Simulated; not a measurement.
## vanadium_Ca in CaC2 (C2/m), charge −1

One charge state (−1) of a substitutional impurity in CaC2 (C2/m), run in a cell of 108 host atoms with 1 Ca taken out and 1 V put in.

Method: plane-wave PAW DFT, PBEsol; relaxation and single points of a defect supercell at fixed charge in a uniform background.

### 1. The starting structure

The cell holds 108 atoms: 35 Ca, 72 C and 1 V. Cell: a = 12.025 Å, b = 12.025 Å, c = 14.690 Å, α = 104.8°, β = 104.8°, γ = 56.2°. It derives from CaC2 (space group C2/m). Nearest the centre at fractional (0.266, 0.600, 0.377): V13 at 0.00 Å, C18 at 2.54 Å, C27 at 2.58 Å, C51 at 2.58 Å, C54 at 2.68 Å, C30 at 2.68 Å, C16 at 2.71 Å, C63 at 2.73 Å. The cell carries charge −1.

Known beforehand: the electronic dielectric constant, principal values (3.70, 4.21, 4.34), and the static one, principal values (8.41, 9.15, 10.14), from a response run on this crystal (DFPT, PBEsol) at that run's own cell.

The cell's shortest repeat is 11.3 Å.

### 2. Relaxation, PBEsol

Each atom starts 0.08 Å or so off its site in a random direction: a symmetric start keeps its symmetry, and would miss off-centre moves and Jahn–Teller distortions. Forces are taken at the zone centre alone. The cell holds 1 electron more than the neutral one, with a uniform background that keeps it neutral on the whole.

qm1.relax_smeared/input.yaml

```yaml
crystal:
  lattice:
    - [10.60621264, -5.66648367, 0.0045934]
    - [10.60621264, 5.66648367, 0.0045934]
    - [-4.26982493, 0.0, 14.05625612]
  atoms:
    - { symbol: Ca, position: [0.26642918, 0.26642918, 0.37669103] }
    - { symbol: Ca, position: [0.06690415, 0.06690415, 0.12330897] }
    - { symbol: C, position: [0.02675167, 0.02675167, 0.28269189] }
    - { symbol: C, position: [0.30658166, 0.30658166, 0.21730811] }
[... 3 atom lines left out ...]
    - { symbol: Ca, position: [0.06690415, 0.06690415, 0.62330897] }
[... 4 atom lines left out ...]
    - { symbol: V, position: [0.26642918, 0.59976252, 0.37669103] }
    - { symbol: Ca, position: [0.06690415, 0.40023748, 0.12330897] }
    - { symbol: C, position: [0.02675167, 0.36008501, 0.28269189] }
    - { symbol: C, position: [0.30658166, 0.63991499, 0.21730811] }
    - { symbol: C, position: [0.15029167, 0.48362501, 0.02949136] }
    - { symbol: C, position: [0.18304166, 0.51637499, 0.47050864] }
[... 3 atom lines left out ...]
    - { symbol: C, position: [0.30658166, 0.63991499, 0.71730811] }
    - { symbol: C, position: [0.15029167, 0.48362501, 0.52949136] }
    - { symbol: C, position: [0.18304166, 0.51637499, 0.97050864] }
    - { symbol: Ca, position: [0.26642918, 0.93309585, 0.37669103] }
    - { symbol: Ca, position: [0.06690415, 0.73357082, 0.12330897] }
    - { symbol: C, position: [0.02675167, 0.69341834, 0.28269189] }
[... 1 atom line left out ...]
    - { symbol: C, position: [0.15029167, 0.81695834, 0.02949136] }
    - { symbol: C, position: [0.18304166, 0.84970833, 0.47050864] }
[... 1 atom line left out ...]
    - { symbol: Ca, position: [0.06690415, 0.73357082, 0.62330897] }
[... 2 atom lines left out ...]
    - { symbol: C, position: [0.15029167, 0.81695834, 0.52949136] }
[... 1 atom line left out ...]
    - { symbol: Ca, position: [0.59976252, 0.26642918, 0.37669103] }
[... 2 atom lines left out ...]
    - { symbol: C, position: [0.63991499, 0.30658166, 0.21730811] }
[... 1 atom line left out ...]
    - { symbol: C, position: [0.51637499, 0.18304166, 0.47050864] }
[... 4 atom lines left out ...]
    - { symbol: C, position: [0.48362501, 0.15029167, 0.52949136] }
[... 1 atom line left out ...]
    - { symbol: Ca, position: [0.59976252, 0.59976252, 0.37669103] }
    - { symbol: Ca, position: [0.40023748, 0.40023748, 0.12330897] }
    - { symbol: C, position: [0.36008501, 0.36008501, 0.28269189] }
[... 1 atom line left out ...]
    - { symbol: C, position: [0.48362501, 0.48362501, 0.02949136] }
    - { symbol: C, position: [0.51637499, 0.51637499, 0.47050864] }
[... 1 atom line left out ...]
    - { symbol: Ca, position: [0.40023748, 0.40023748, 0.62330897] }
[... 2 atom lines left out ...]
    - { symbol: C, position: [0.48362501, 0.48362501, 0.52949136] }
[... 2 atom lines left out ...]
    - { symbol: Ca, position: [0.40023748, 0.73357082, 0.12330897] }
    - { symbol: C, position: [0.36008501, 0.69341834, 0.28269189] }
[... 2 atom lines left out ...]
    - { symbol: C, position: [0.51637499, 0.84970833, 0.47050864] }
[... 1 atom line left out ...]
    - { symbol: Ca, position: [0.40023748, 0.73357082, 0.62330897] }
    - { symbol: C, position: [0.36008501, 0.69341834, 0.78269189] }
[... 1 atom line left out ...]
    - { symbol: C, position: [0.48362501, 0.81695834, 0.52949136] }
[... 13 atom lines left out ...]
    - { symbol: Ca, position: [0.93309585, 0.59976252, 0.37669103] }
[... 1 atom line left out ...]
    - { symbol: C, position: [0.69341834, 0.36008501, 0.28269189] }
    - { symbol: C, position: [0.97324833, 0.63991499, 0.21730811] }
[... 3 atom lines left out ...]
    - { symbol: Ca, position: [0.73357082, 0.40023748, 0.62330897] }
[... 4 atom lines left out ...]
    - { symbol: Ca, position: [0.93309585, 0.93309585, 0.37669103] }
[... 2 atom lines left out ...]
    - { symbol: C, position: [0.97324833, 0.97324833, 0.21730811] }
[... 1 atom line left out ...]
    - { symbol: C, position: [0.84970833, 0.84970833, 0.47050864] }
[... 4 atom lines left out ...]
    - { symbol: C, position: [0.81695834, 0.81695834, 0.52949136] }
    - { symbol: C, position: [0.84970833, 0.84970833, 0.97050864] }
  host:
    repeats: [3, 3, 2]
    atoms:
      - { symbol: Ca, position: [0.79928755, 0.79928755, 0.75338206] }
      - { symbol: Ca, position: [0.20071245, 0.20071245, 0.24661794] }
      - { symbol: C, position: [0.08025502, 0.08025502, 0.56538377] }
      - { symbol: C, position: [0.91974498, 0.91974498, 0.43461623] }
      - { symbol: C, position: [0.45087502, 0.45087502, 0.05898271] }
      - { symbol: C, position: [0.54912498, 0.54912498, 0.94101729] }
total_charge: -1
basis:
  ecutwfc: 420
  xc_grid: 2
hamiltonian:
  xc: pbesol
kpoints:
  mp_grid: { grid: [1, 1, 1] }
scf:
  occupations: { method: fermi_dirac, width: 0.01 }
  max_iter: 60
output:
  forces: true
  charged_corrections:
    epsilon: [[4.32, 0.0, -0.05], [0.0, 3.7, 0.0], [-0.05, 0.0, 4.23]]
    static_epsilon: [[8.89, 0.0, 0.78], [0.0, 9.15, 0.0], [0.78, 0.0, 9.66]]
    defect_position: [0.266429, 0.599763, 0.376691]
relax:
  f_tol: 0.01
  max_steps: 80
  random_displacement: { amplitude: 0.08, seed: 7 }
checkpoint:
  write: "../qm1.relax_smeared.run"
  compress: false
  write_wavefunctions: true
  write_every: 100000
```

Command:

```bash
$ dft run input.yaml --threads 4 --pin off --max-ram 7536MiB --backend cpu --events-out ev --progress --plain --runs-dir out
```

Numbers of over 12 decimals in the logs are rounded to 6 here.

What it wrote:

```text
[... repeated set-up lines and file paths are left out, and long positions are rounded to six places ...]
Engine: dft, x86_64-unknown-linux-gnu
Pseudopotentials: kind: paw
Pseudopotential: Ca, paw, valence charge 10, recommended cutoff 420 eV (normal), Ca.paw
Pseudopotential: C, paw, valence charge 4, recommended cutoff 420 eV (normal), C.paw
Pseudopotential: V, paw, valence charge 13, recommended cutoff 420 eV (normal), V.paw
Functional definition: PBEsol
  exchange = pbesol_x
  correlation = pbesol_c
Crystal: 108 atoms, lattice volume = 1689.782 Å³
Basis set: ecut = 420 eV, 32995 PW (Γ), exchange–correlation on 162×162×200 points (8 copies of the dense FFT grid, shifted against one another)
Bands: 434, of which v1, the nominal top of the filled ones, is band 326 counted from 1 (325 counted from 0)
Symmetry: 1 space group operations
k-points: 1
Non-local potential: Ca, projectors of the file, l = 0: 3, l = 1: 2, l = 2: 2
Non-local potential: C, projectors of the file, l = 0: 2, l = 1: 2, l = 2: 1
Non-local potential: V, projectors of the file, l = 0: 3, l = 1: 2, l = 2: 3, l = 3: 1
PAW form: soft (Blöchl's): semilocal exchange-correlation on the pseudo side does not see the compensation charge
PAW frozen core: Ca, regenerated for the run's functional, and the local potential with it (the file was generated under x = pbe(κ = 0.804, μ = 0.219515), c = pbe(β = 0.066725))
PAW frozen core: C, regenerated for the run's functional, and the local potential with it (the file was generated under x = pbe(κ = 0.804, μ = 0.219515), c = pbe(β = 0.066725))
PAW frozen core: V, regenerated for the run's functional, and the local potential with it (the file was generated under x = pbe(κ = 0.804, μ = 0.219515), c = pbe(β = 0.066725))
PAW one-centre angular grid: Ca, 110 points (default); XC on 64 Gauss nodes
PAW one-centre angular grid: C, 110 points (default); XC on 64 Gauss nodes
PAW one-centre angular grid: V, 590 points (default); XC on 64 Gauss nodes
Initial density: superposition of atomic densities (neutral atoms scaled as one to the charged cell's electrons: chi_scale 0, normalization atom), corrected by the library's trained network
Initial wavefunctions: pseudopotential atomic-orbital guess
Functional: x = pbesol(κ = 0.804, μ = 0.123457), c = pbesol(β = 0.046)
SCF iter   1: F=—  HF=-83399.255698 eV  |F-HF|=—  |Δ(HF+E_count)|=         —  Δρ=1.16e-2  dr2=1.79e0  ethr=1.77e-3  ⟨swp⟩=7.0  Hψ=1776  notcnv=0  defer=50
preconditioner: auto → Resta (q_TF=auto, 2.328 Å⁻¹)  ε∞=3.2  [insulator: Δε(μ)=0.336 eV  Ē_g=14.436 eV  σ=0.010 eV  W_gap=1.00  n_scr=362 (ndim 8)  ℏωp=21.6 eV  f_vac=0.000  D(μ)=0.00/eV (n_scr^D=0)  ε∞_Penn≈3.2]
SCF iter   2: F=—  HF=-83398.766318 eV  |F-HF|=—  |Δ(HF+E_count)|=   4.89e-1  Δρ=5.04e-3  dr2=5.18e-1  ethr=2.75e-4  ⟨swp⟩=2.0  Hψ=832  notcnv=0  defer=102
SCF iter   3: F=—  HF=-83398.764483 eV  |F-HF|=—  |Δ(HF+E_count)|=   1.83e-3  Δρ=1.48e-2  dr2=2.23e0  ethr=7.94e-5  ⟨swp⟩=2.0  Hψ=664  notcnv=0  defer=102  recentre
SCF iter   4: F=—  HF=-83398.796561 eV  |F-HF|=—  |Δ(HF+E_count)|=   3.21e-2  Δρ=6.68e-3  dr2=3.51e-1  ethr=7.94e-5  ⟨swp⟩=3.0  Hψ=667  notcnv=0  defer=102
SCF iter   5: F=—  HF=-83398.739167 eV  |F-HF|=—  |Δ(HF+E_count)|=   5.74e-2  Δρ=5.31e-3  dr2=3.01e-1  ethr=5.38e-5  ⟨swp⟩=2.0  Hψ=664  notcnv=0  defer=102
SCF iter   6: F=—  HF=-83398.722262 eV  |F-HF|=—  |Δ(HF+E_count)|=   1.69e-2  Δρ=4.48e-3  dr2=2.42e-1  ethr=4.62e-5  ⟨swp⟩=2.0  Hψ=340  notcnv=0  defer=102
SCF iter   7: F=—  HF=-83398.714155 eV  |F-HF|=—  |Δ(HF+E_count)|=   8.11e-3  Δρ=3.49e-3  dr2=1.50e-1  ethr=3.72e-5  ⟨swp⟩=2.0  Hψ=338  notcnv=0  defer=102
SCF iter   8: F=—  HF=-83398.711064 eV  |F-HF|=—  |Δ(HF+E_count)|=   3.09e-3  Δρ=2.65e-3  dr2=8.65e-2  ethr=2.29e-5  ⟨swp⟩=1.0  Hψ=332  notcnv=0  defer=102
SCF iter   9: F=—  HF=-83398.708416 eV  |F-HF|=—  |Δ(HF+E_count)|=   2.65e-3  Δρ=1.14e-3  dr2=1.05e-2  ethr=1.33e-5  ⟨swp⟩=2.0  Hψ=333  notcnv=0  defer=102
SCF iter  10: F=—  HF=-83398.708486 eV  |F-HF|=—  |Δ(HF+E_count)|=   7.06e-5  Δρ=1.26e-3  dr2=1.54e-2  ethr=1.61e-6  ⟨swp⟩=2.0  Hψ=335  notcnv=0  defer=102
SCF iter  11: F=—  HF=-83398.708034 eV  |F-HF|=—  |Δ(HF+E_count)|=   4.52e-4  Δρ=2.78e-4  dr2=1.03e-3  ethr=1.61e-6  ⟨swp⟩=1.0  Hψ=332  notcnv=0  defer=102
SCF iter  12: F=—  HF=-83398.711001 eV  |F-HF|=—  |Δ(HF+E_count)|=   2.97e-3  Δρ=5.64e-4  dr2=1.88e-3  ethr=1.58e-7  ⟨swp⟩=1.0  Hψ=434  notcnv=0  defer=102
SCF iter  13: F=—  HF=-83398.710946 eV  |F-HF|=—  |Δ(HF+E_count)|=   5.52e-5  Δρ=2.95e-4  dr2=1.02e-3  ethr=1.58e-7  ⟨swp⟩=2.0  Hψ=333  notcnv=0  defer=102
SCF iter  14: F=—  HF=-83398.710943 eV  |F-HF|=—  |Δ(HF+E_count)|=   3.42e-6  Δρ=2.67e-4  dr2=8.40e-4  ethr=1.57e-7  ⟨swp⟩=2.0  Hψ=659  notcnv=0  defer=102
SCF iter  15: F=—  HF=-83398.710925 eV  |F-HF|=—  |Δ(HF+E_count)|=   1.79e-5  Δρ=5.82e-5  dr2=3.89e-5  ethr=1.29e-7  ⟨swp⟩=1.0  Hψ=332  notcnv=0  defer=102
SCF iter  16: F=—  HF=-83398.710924 eV  |F-HF|=—  |Δ(HF+E_count)|=   5.00e-7  Δρ=3.66e-5  dr2=1.54e-5  ethr=5.97e-9  ⟨swp⟩=1.0  Hψ=332  notcnv=0  defer=102
SCF iter  17: F=—  HF=-83398.710924 eV  |F-HF|=—  |Δ(HF+E_count)|=   2.47e-7  Δρ=1.59e-5  dr2=2.96e-6  ethr=2.36e-9  ⟨swp⟩=1.0  Hψ=332  notcnv=0  defer=102
SCF iter  18: F=-83398.710924 eV  HF=-83398.710924 eV  |F-HF|=3.07e-7  |Δ(HF+E_count)|=   5.49e-8  Δρ=5.78e-6  dr2=3.77e-7  ethr=3.83e-10  ⟨swp⟩=2.0  Hψ=765  notcnv=0
SCF 1 converged in 18 iterations: F = -83398.710924 eV  dr2 = 3.77e-7
  greatest PAW one-centre occupation: 0.999 electrons in one spin orbital (limit 2), on the V atom at site 12 (counted from 0), in its partial waves of l = 0
relax step   1: F+E_penalty+E_count = -83398.71092380 eV  Δ(F+E_penalty+E_count) = +0.000e0 eV  max|allowed force component| = 1.134e1 eV/Å  Δτ_max = 0.0000 Å  (18 SCF iters, dr2 threshold 2.50e-6 eV, accepted)
[... the SCF cycles and remarks between the steps are left out from here to the last step ...]
relax step   2: F+E_penalty+E_count = -83408.84187384 eV  Δ(F+E_penalty+E_count) = -1.013e1 eV  max|allowed force component| = 2.155e0 eV/Å  Δτ_max = 0.1948 Å  (11 SCF iters, dr2 threshold 1.00e-4 eV, accepted)
relax step   3: F+E_penalty+E_count = -83410.34558219 eV  Δ(F+E_penalty+E_count) = -1.504e0 eV  max|allowed force component| = 9.013e-1 eV/Å  Δτ_max = 0.1948 Å  (9 SCF iters, dr2 threshold 1.00e-4 eV, accepted)
relax step   4: F+E_penalty+E_count = -83410.85075801 eV  Δ(F+E_penalty+E_count) = -5.052e-1 eV  max|allowed force component| = 1.041e0 eV/Å  Δτ_max = 0.1948 Å  (8 SCF iters, dr2 threshold 5.08e-5 eV, accepted)
relax step   5: F+E_penalty+E_count = -83411.03628011 eV  Δ(F+E_penalty+E_count) = -1.855e-1 eV  max|allowed force component| = 8.860e-1 eV/Å  Δτ_max = 0.1012 Å  (6 SCF iters, dr2 threshold 1.00e-4 eV, accepted)
relax step   6: F+E_penalty+E_count = -83411.12238301 eV  Δ(F+E_penalty+E_count) = -8.610e-2 eV  max|allowed force component| = 3.968e-1 eV/Å  Δτ_max = 0.1016 Å  (6 SCF iters, dr2 threshold 1.00e-4 eV, accepted)
relax step   7: F+E_penalty+E_count = -83411.12631074 eV  Δ(F+E_penalty+E_count) = -3.928e-3 eV  max|allowed force component| = 5.838e-1 eV/Å  Δτ_max = 0.1142 Å  (6 SCF iters, dr2 threshold 3.16e-5 eV, accepted)
relax step   8: F+E_penalty+E_count = -83411.15263020 eV  Δ(F+E_penalty+E_count) = -2.632e-2 eV  max|allowed force component| = 9.947e-2 eV/Å  Δτ_max = 0.0457 Å  (6 SCF iters, dr2 threshold 6.84e-5 eV, accepted)
relax step   9: F+E_penalty+E_count = -83411.15482002 eV  Δ(F+E_penalty+E_count) = -2.190e-3 eV  max|allowed force component| = 2.317e-2 eV/Å  Δτ_max = 0.0116 Å  (6 SCF iters, dr2 threshold 6.18e-7 eV, accepted)
relax step  10: F+E_penalty+E_count = -83411.15475549 eV  Δ(F+E_penalty+E_count) = +6.453e-5 eV  max|allowed force component| = 3.439e-2 eV/Å  Δτ_max = 0.0111 Å  (6 SCF iters, rejected (line search))
relax step  11: F+E_penalty+E_count = -83411.15482001 eV  Δ(F+E_penalty+E_count) = +5.952e-9 eV  max|allowed force component| = 2.320e-2 eV/Å  Δτ_max = 0.0000 Å  (6 SCF iters, accepted)
relax step  12: F+E_penalty+E_count = -83411.15476167 eV  Δ(F+E_penalty+E_count) = +5.834e-5 eV  max|allowed force component| = 3.441e-2 eV/Å  Δτ_max = 0.0111 Å  (6 SCF iters, rejected (line search))
relax step  13: F+E_penalty+E_count = -83411.15555081 eV  Δ(F+E_penalty+E_count) = -7.308e-4 eV  max|allowed force component| = 6.154e-3 eV/Å  Δτ_max = 0.0053 Å  (6 SCF iters, accepted)
relax step  14: F+E_penalty+E_count = -83411.15587857 eV  Δ(F+E_penalty+E_count) = -3.278e-4 eV  max|allowed force component| = 1.585e-2 eV/Å  Δτ_max = 0.0103 Å  (6 SCF iters, accepted)
SCF iter   1: F=—  HF=-83411.153199 eV  |F-HF|=—  |Δ(HF+E_count)|=         —  Δρ=1.86e-4  dr2=2.93e-4  ethr=4.45e-7  ⟨swp⟩=5.0  Hψ=897  notcnv=0  defer=103
SCF iter   2: F=—  HF=-83411.153155 eV  |F-HF|=—  |Δ(HF+E_count)|=   4.31e-5  Δρ=8.79e-5  dr2=6.16e-5  ethr=4.50e-8  ⟨swp⟩=2.0  Hψ=647  notcnv=0  defer=103
SCF iter   3: F=—  HF=-83411.155917 eV  |F-HF|=—  |Δ(HF+E_count)|=   2.76e-3  Δρ=1.03e-5  dr2=1.15e-6  ethr=9.44e-9  ⟨swp⟩=2.0  Hψ=621  notcnv=0  defer=103
SCF iter   4: F=—  HF=-83411.155917 eV  |F-HF|=—  |Δ(HF+E_count)|=   1.05e-8  Δρ=2.37e-6  dr2=1.15e-7  ethr=1.77e-10  ⟨swp⟩=2.0  Hψ=619  notcnv=0  defer=103
iter 5 did not close the SCF: its close was put off for the readings that it lacked (scf_convergence_deferred on its scf_iter line)
SCF iter   5: F=-83411.155917 eV  HF=-83411.155917 eV  |F-HF|=1.48e-9  |Δ(HF+E_count)|=   1.01e-8  Δρ=6.78e-7  dr2=8.04e-9  ethr=1.76e-11  ⟨swp⟩=2.0  Hψ=657  notcnv=0  defer=103
SCF iter   6: F=-83411.155917 eV  HF=-83411.155917 eV  |F-HF|=5.82e-11  |Δ(HF+E_count)|=   1.18e-9  Δρ=1.74e-7  dr2=6.15e-10  ethr=1.23e-12  ⟨swp⟩=1.0  Hψ=1059  notcnv=0
SCF 15 converged in 6 iterations: F = -83411.155917 eV  dr2 = 6.15e-10
relax step  15: F+E_penalty+E_count = -83411.15591665 eV  Δ(F+E_penalty+E_count) = -3.808e-5 eV  max|allowed force component| = 8.239e-3 eV/Å  Δτ_max = 0.0026 Å  (6 SCF iters, accepted)
NSCF: frozen V_eff on 1 k-points
the band table was solved once a step of the walk had ended and its energy, with any forces and stress, was formed, with the checks that follow a solve (1750 applications of the Hamiltonian). They found nothing against the state; [...]
SCF converged after 6 iterations
Free energy (F): -83411.155917 eV
Harris-Foulkes:  -83411.155917 eV  (|F-HF|=5.82e-11)
Internal energy: -83411.155917 eV  (E = F + TS)
E sigma→0 (E₀):  -83411.155917 eV
Fermi energy:    6.535138 eV
--- Per-component energies (eV) ---
  E_band       = -5480.301953
  E_kinetic    = 16282.458446
  E_local      = -35677.638215  (includes V_loc(G=0)·N_el)
  E_nonlocal   = 4237.139648
  E_hartree    = 11455.385038
  E_xc         = -8260.800462
  E_vxc        = -10317.945171  (∫ρ·V_xc dr)
  E_paw        = -37209.836577  (= ΣΔE_a)
  E_vpaw       = -2915.086943  (= ΣTr[D̂ρ^β])
  E_aug_tail   = 0.000546  (compensation charges beyond the density's cutoff)
  E_ewald      = -34243.691058
  E_core_change = 5.826717  (= ΣΔE_core)
  E_smearing   = -0.000000  (= −TS)
  E_closure    = 0.000000  (closes the sum)
  E_deformation_potential = -14.407132  (in the stress; not in F)
  Σ components = -83411.155917   (vs F -83411.155917, Δ=0.00e0)
--- Forces (eV/Å), atoms counted from 1 ---
  atom   1  Ca    -0.00001103     0.00004161     0.00176563
  atom   2  Ca    -0.00032875    -0.00244670     0.00141410
  [... 10 atoms left out ...]
  atom  13  V      0.00306441    -0.00094988     0.00481302
  [... 2 atoms left out ...]
  atom  16  C      0.00085635    -0.00002955     0.00053254
  [... 1 atom left out ...]
  atom  18  C      0.00823866     0.00021608    -0.00308086
  [... 8 atoms left out ...]
  atom  27  C     -0.00341258     0.00239284    -0.00368469
  [... 2 atoms left out ...]
  atom  30  C     -0.00061717    -0.00176407    -0.00372798
  [... 4 atoms left out ...]
  atom  35  C     -0.00182718    -0.00068591     0.00121518
  [... 15 atoms left out ...]
  atom  51  C     -0.00317189    -0.00225485    -0.00290557
  [... 2 atoms left out ...]
  atom  54  C     -0.00022878     0.00207917    -0.00395726
  [... 4 atoms left out ...]
  atom  59  C     -0.00204622     0.00106579     0.00156118
  [... 3 atoms left out ...]
  atom  63  C     -0.00055647    -0.00015829    -0.00117472
  [... 45 atoms left out ...]
  max |Σ_I F_I| component: 5.48e-6 eV/Å
--- Charged-cell corrections in eV (Makov–Payne, q = -1.000 e, ε = [[8.890, 0.000, 0.780], [0.000, 9.150, 0.000], [0.780, 0.000, 9.660]]) ---
  F (periodic)     = -83411.155917  (uncorrected; the corrections below are reported, never added to it)
  E_corr1          = +0.184992  (monopole, q²α_M/2ε̄L, of the cell on which ε is isotropic)
  F Makov-Payne    = -83410.970924  (F + E_corr1; no measured alignment; for a localised charge, not one spread in a band: unchecked)
  no potential alignment in this run, which stands beside a crystal: run the host's input off dft write-host-input, and read the two finished runs by dft place-levels (neither reads a slab, a wire or a sheet, whose cell leaves a vacuum)
--- Band table (eV) ---
  k-point 0: bands = ["-57.6981", "-34.0860", "-33.8178", "-33.8152", [... 426 left out ...] "11.2400", "11.2646", "11.2939", "11.3008"]
--- Relaxed structure (15 steps of the walk, 13 accepted, 0 SCFs on fresh bases) ---
  F+E_penalty+E_count = -83411.15591665 eV   max|allowed force component| = 8.239e-3 eV/Å
  atoms:
    - { symbol: Ca, position: [0.264856, 0.274761, 0.385756] }
    - { symbol: Ca, position: [0.070146, 0.069617, 0.124761] }
    [... 10 atoms left out ...]
    - { symbol: V, position: [0.262297, 0.595121, 0.403935] }
    [... 2 atoms left out ...]
    - { symbol: C, position: [0.306461, 0.639277, 0.214100] }
    [... 1 atom left out ...]
    - { symbol: C, position: [0.197703, 0.530480, 0.475821] }
    [... 8 atoms left out ...]
    - { symbol: C, position: [0.087212, 0.645664, 0.301712] }
    [... 2 atoms left out ...]
    - { symbol: C, position: [0.192380, 0.813883, 0.451702] }
    [... 4 atoms left out ...]
    - { symbol: C, position: [0.153756, 0.789868, 0.514416] }
    [... 15 atoms left out ...]
    - { symbol: C, position: [0.312853, 0.420021, 0.301710] }
    [... 2 atoms left out ...]
    - { symbol: C, position: [0.481092, 0.525156, 0.451699] }
    [... 4 atoms left out ...]
    - { symbol: C, position: [0.457085, 0.486532, 0.514415] }
    [... 3 atoms left out ...]
    - { symbol: C, position: [0.361231, 0.694044, 0.276870] }
    [... 45 atoms left out ...]
```

It took 2.4 min on 4 threads of AMD EPYC 9R14 (Zen 4), shared host; peak memory 2.5 GiB; 8.8 min of CPU time.

(Part 1 of 2 ends here.)

[Logs are printed without paths, hosts, clocks, repeated set-up lines and the standing remarks that a program may print on its own settings, such as how far it seeks lower states.]

[Hosts, paths, dates, database ids (printed as entryN), source tags and the programs' standing remarks are cut or masked in the printed files.]

[A defect's name tells the site on which it was built; relaxed atoms can leave that site.]

[For some hosts the program warned that the k-mesh of the response run may be too coarse for force constants and the static dielectric constant; such warnings are not shown here.]
